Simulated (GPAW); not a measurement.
# The G₀W₀ band gap of wurtzite MgS from self-energy matrix elements at the band edges

Magnesium sulphide is most stable as rock salt; the crystal treated here is its wurtzite form. Its gap decides which light it absorbs and whether it can confine carriers beside another semiconductor, and the local density approximation (LDA) is known to put such gaps too low. The G₀W₀ method corrects the two band edges one by one. The question is how a few matrix elements produce that correction, and whether a simple model for the frequency dependence of screening spoils it. The first attempt below contains an error, which is found and corrected further on.

## From the quasiparticle equation to a level shift

With h for the kinetic energy, the potential of the ions and the Hartree potential, the quasiparticle and Kohn-Sham equations are

hψ + Σ(E)ψ = Eψ

hφ + V^xc φ = εφ

The first approximation is to replace ψ by the LDA orbital φ. Projecting both equations on φ and subtracting gives

E = ε + ⟨Σ(E) − V^xc⟩

The unknown E stands on both sides. The second approximation is a straight line for Σ around ε, with slope Σ′:

E − ε = ⟨Σ(ε) − V^xc⟩ + (E − ε)Σ′

E = ε + ZΔ, Δ = ⟨Σ(ε) − V^xc⟩, Z = 1/(1 − Σ′)

## The two parts of the self-energy

In the GW approximation, with ħ = 1 and η a vanishing positive number,

Σ(ω) = (i/2π) ∫ dω′ exp(iηω′) G(ω + ω′) W(ω′)

G is built from the LDA states m, with poles at ε_m + iη for occupied and ε_m − iη for empty states. The interaction W is the bare Coulomb term v plus a screening part W^c.

For v, the contour closes in the upper half-plane, where only occupied states have poles. Each gives (i/2π)(2πi) = −1, so that

Σ^x(r, r′) = −∑_occ φ_m(r) φ_m*(r′) v(r − r′)

This is bare exchange. For W^c, the third approximation is a single plasmon pole at ω̃ for each spatial component:

W^c(ω) = R [1/(ω − ω̃ + iη) − 1/(ω + ω̃ − iη)]

The Godby-Needs recipe fixes R and ω̃ from W^c at zero and at one imaginary frequency iE₀:

ω̃² = E₀² W^c(iE₀) / [W^c(0) − W^c(iE₀)], R = −ω̃ W^c(0)/2

For an occupied state the contour is closed below, around ω̃ − iη; for an empty state above, around −ω̃ + iη. The results are

occupied m: R/(ω − ε_m + ω̃)

empty m: R/(ω − ε_m − ω̃)

Σ^c is the sum of such terms, weighted by the overlap of the orbitals. With positive weights every term falls as ω rises, so Σ′ < 0 and 0 < Z < 1.

| quantity | symbol | value | unit | origin |
| --- | --- | --- | --- | --- |
| origin of the cell | cell | relaxed in the database | – | structure |
| k-point mesh of the calculation | k | 3×3×2 | – | setting of the run |
| bands in the sums | N_b | 141 | – | setting of the run |
| cutoff of the screening | E^χ | 78.0 | eV | setting of the run |
| frequency treatment | ω | Godby-Needs plasmon pole | – | setting of the run |
| k-point of the valence-band top (fractional) | k_v | (0, 0, 0) | – | computed [1] |
| Kohn-Sham level, valence-band top | ε_v | 1.693 | eV | computed [1] |
| exchange self-energy, valence-band top | Σ^x_v | −18.119 | eV | computed [1] |
| correlation self-energy at the Kohn-Sham level, valence-band top | Σ^c_v | 2.001 | eV | computed [1] |
| exchange-correlation potential, valence-band top | V^xc_v | −15.156 | eV | computed [1] |
| renormalisation factor, valence-band top | Z_v | 0.786 | – | computed [1] |
| k-point of the conduction-band bottom (fractional) | k_c | (0, 0, 0) | – | computed [1] |
| Kohn-Sham level, conduction-band bottom | ε_c | 4.846 | eV | computed [1] |
| exchange self-energy, conduction-band bottom | Σ^x_c | −6.547 | eV | computed [1] |
| correlation self-energy at the Kohn-Sham level, conduction-band bottom | Σ^c_c | −3.383 | eV | computed [1] |
| exchange-correlation potential, conduction-band bottom | V^xc_c | −10.961 | eV | computed [1] |
| renormalisation factor, conduction-band bottom | Z_c | 0.821 | – | computed [1] |
| gap on the mesh from a smaller basis (50 bands, screening cutoff 39 eV), to show the drift | E_g^small | 4.593 | eV | computed [1] |

[1] Computed: GPAW 26.7.0, G0W0 on LDA, plane waves, PAW.

## First attempt

The Kohn-Sham gap on the mesh is

E_g^KS = ε_c − ε_v = 4.846 − 1.693 = 3.153 eV

At the valence-band top, the correction collects exchange and correlation:

Δ_v = Σ^x_v + Σ^c_v = −18.119 + 2.001 = −16.1 eV

Multiplied by Z_v = 0.786, this lowers the valence-band top by about 13 eV.

That can't be right. The upper valence band, made mainly of sulphur 3p states, is only a few eV wide. A first-order correction would have pushed its top far below its own LDA bottom.

## Where the error lies

A limiting case locates the fault. If Σ were equal to V^xc, the quasiparticle and Kohn-Sham equations would coincide and the shift would have to vanish. The expression just used would instead return the whole of V^xc_v, −15.156 eV. The Kohn-Sham level already contains exchange and correlation in their LDA form, and the first attempt added them a second time. V^xc must be subtracted, as the derivation requires:

Δ_v = Σ^x_v + Σ^c_v − V^xc_v = −18.119 + 2.001 − (−15.156) = −0.962 eV

The conduction-band bottom is treated in the same way:

Δ_c = Σ^x_c + Σ^c_c − V^xc_c = −6.547 + (−3.383) − (−10.961) = 1.031 eV

In this basis the valence edge moves down and the conduction edge up, by similar amounts. That balance isn't a property of the crystal: in the smaller basis of the table's last row, the valence edge moves much less than the conduction edge. The absolute levels depend on the zero of the potential; these shifts and the gap don't.

## The corrected gap

The slope at the valence edge has the sign the derivation demands:

Σ′_v = 1 − 1/Z_v = 1 − 1/0.786 = −0.272

The opening of the gap and the gap itself follow:

δE_g = Z_cΔ_c − Z_vΔ_v = 0.821 × 1.031 − 0.786 × (−0.962) = 1.603 eV

E_g^GW = E_g^KS + δE_g = 3.153 + 1.603 = 4.756 eV

Both edges lie at Γ, a point of the mesh. On a denser LDA band structure, the same opening would serve as a rigid scissors shift.

Setting Z to one shows what the renormalisation does:

E_g^(Z=1) = 3.153 + 1.031 − (−0.962) = 5.146 eV

Evaluating Σ at the shifted level instead of the LDA level thus takes back about 0.39 eV.

Bare exchange alone, without correlation or Z, would give

E_g^x = E_g^KS + (Σ^x_c − V^xc_c) − (Σ^x_v − V^xc_v)

E_g^x = 3.153 + (−6.547 + 10.961) − (−18.119 + 15.156) = 10.53 eV

The share of that opening which survives is

f = δE_g/(E_g^x − E_g^KS) = 1.603/(10.53 − 3.153) = 0.217

Exchange binds the occupied edge much more strongly than the empty one and forces the gap open. Correlation raises the valence edge and lowers the conduction edge; together with Z, it removes nearly four fifths of the opening.

## Against full frequency dependence

| quantity | model | reference value | unit | model less reference |
| --- | --- | --- | --- | --- |
| gap on the mesh, against the same calculation with full frequency dependence | 4.756 | 4.748 (a) | eV | +0.0080 |

(a) Full calculation, as in [1].

The reference is the same G₀W₀ calculation with the frequency dependence of W treated in full. The plasmon-pole gap worked out here is higher by 0.008 eV, about 0.2 per cent, and part of even that comes from rounding the inputs; Z_c in particular is printed slightly too high. Apart from the rounding, this tests the pole model alone: the self-energies entering the arithmetic already hold the G₀W₀ answer, and both runs share the same mesh and basis.

The derivation offers a reason for the small miss. At either band edge, no denominator in Σ^c is smaller in size than ω̃, so the fine structure of the screening spectrum is averaged out. The full calculation also shows a partial cancellation at each edge: the pole model makes Δ slightly too small in size and Z slightly too large, so the two errors act against each other in the product ZΔ. What remains at the two edges partly cancels again in the gap. The gap therefore agrees more closely than Σ^c itself does.

For deep valence states a denominator can pass through zero, and a single pole is then a poor guide. It is also less reliable in crystals with strong low-lying interband structure. For the gap of this sp-bonded sulphide it is adequate.

## What limits the accuracy

The basis used for screening and empty states matters far more than the pole model. With 50 bands and a screening cutoff of 39 eV, the gap is 4.593 eV; with 141 bands and 78 eV it is about 0.16 eV higher. That drift is far larger than the difference between the two frequency treatments, so the gap can't be taken as converged. Two further runs, one with an extrapolated basis and one with a denser k mesh, are left out here. The figures shown therefore fix neither the converged gap nor the size or sign of the error from the coarse mesh.

The basis acts through Σ^c, and the gap is linear in it when Z is held fixed. Raising Σ^c_c by 0.1 eV widens the gap by about 0.08 eV; raising Σ^c_v by the same amount narrows it by about 0.08 eV. An equal change at both edges leaves the gap almost untouched, so for the gap it is the difference between the edges that has to converge. The separate shifts ask for more, since Σ^c must then converge at each edge. From the smaller basis to the larger one both edges sink, the valence edge further, so the two shifts can't be taken as converged either.

Wall times in the study that this comes from, which may hold more runs than are used here (GPAW, LDA, MgS, 4 atoms, cutoff 450 eV), all on 4 MPI ranks of Arm Neoverse V2, shared host:

| run | k-mesh | bands | screening cutoff | frequencies | wall time |
| --- | --- | --- | --- | --- | --- |
| SCF | 6×6×4 | – | – | – | 5 s |
| bands | – | – | – | – | 11 s |
| states at fixed density | 3×3×2 | 315 | – | – | 16 s |
| G0W0 | 3×3×2 | 50 | 39 eV | plasmon pole | 4.5 s |
| G0W0 | 3×3×2 | 141 | 78 eV | plasmon pole | 9.1 s |
| G0W0 | 3×3×2 | – | 130 eV | plasmon pole | 54 s |
| G0W0 | 3×3×2 | 141 | 78 eV | full frequency | 31 s |
| states at fixed density | 3×3×4 | 60 | – | – | 21 s |
| G0W0 | 3×3×4 | 50 | 39 eV | plasmon pole | 7.8 s |

Each time is that of one step. Some steps read the files of earlier runs, which need not all be listed here.

[Starting structures of one or more of these runs were taken from the Materials Project.]
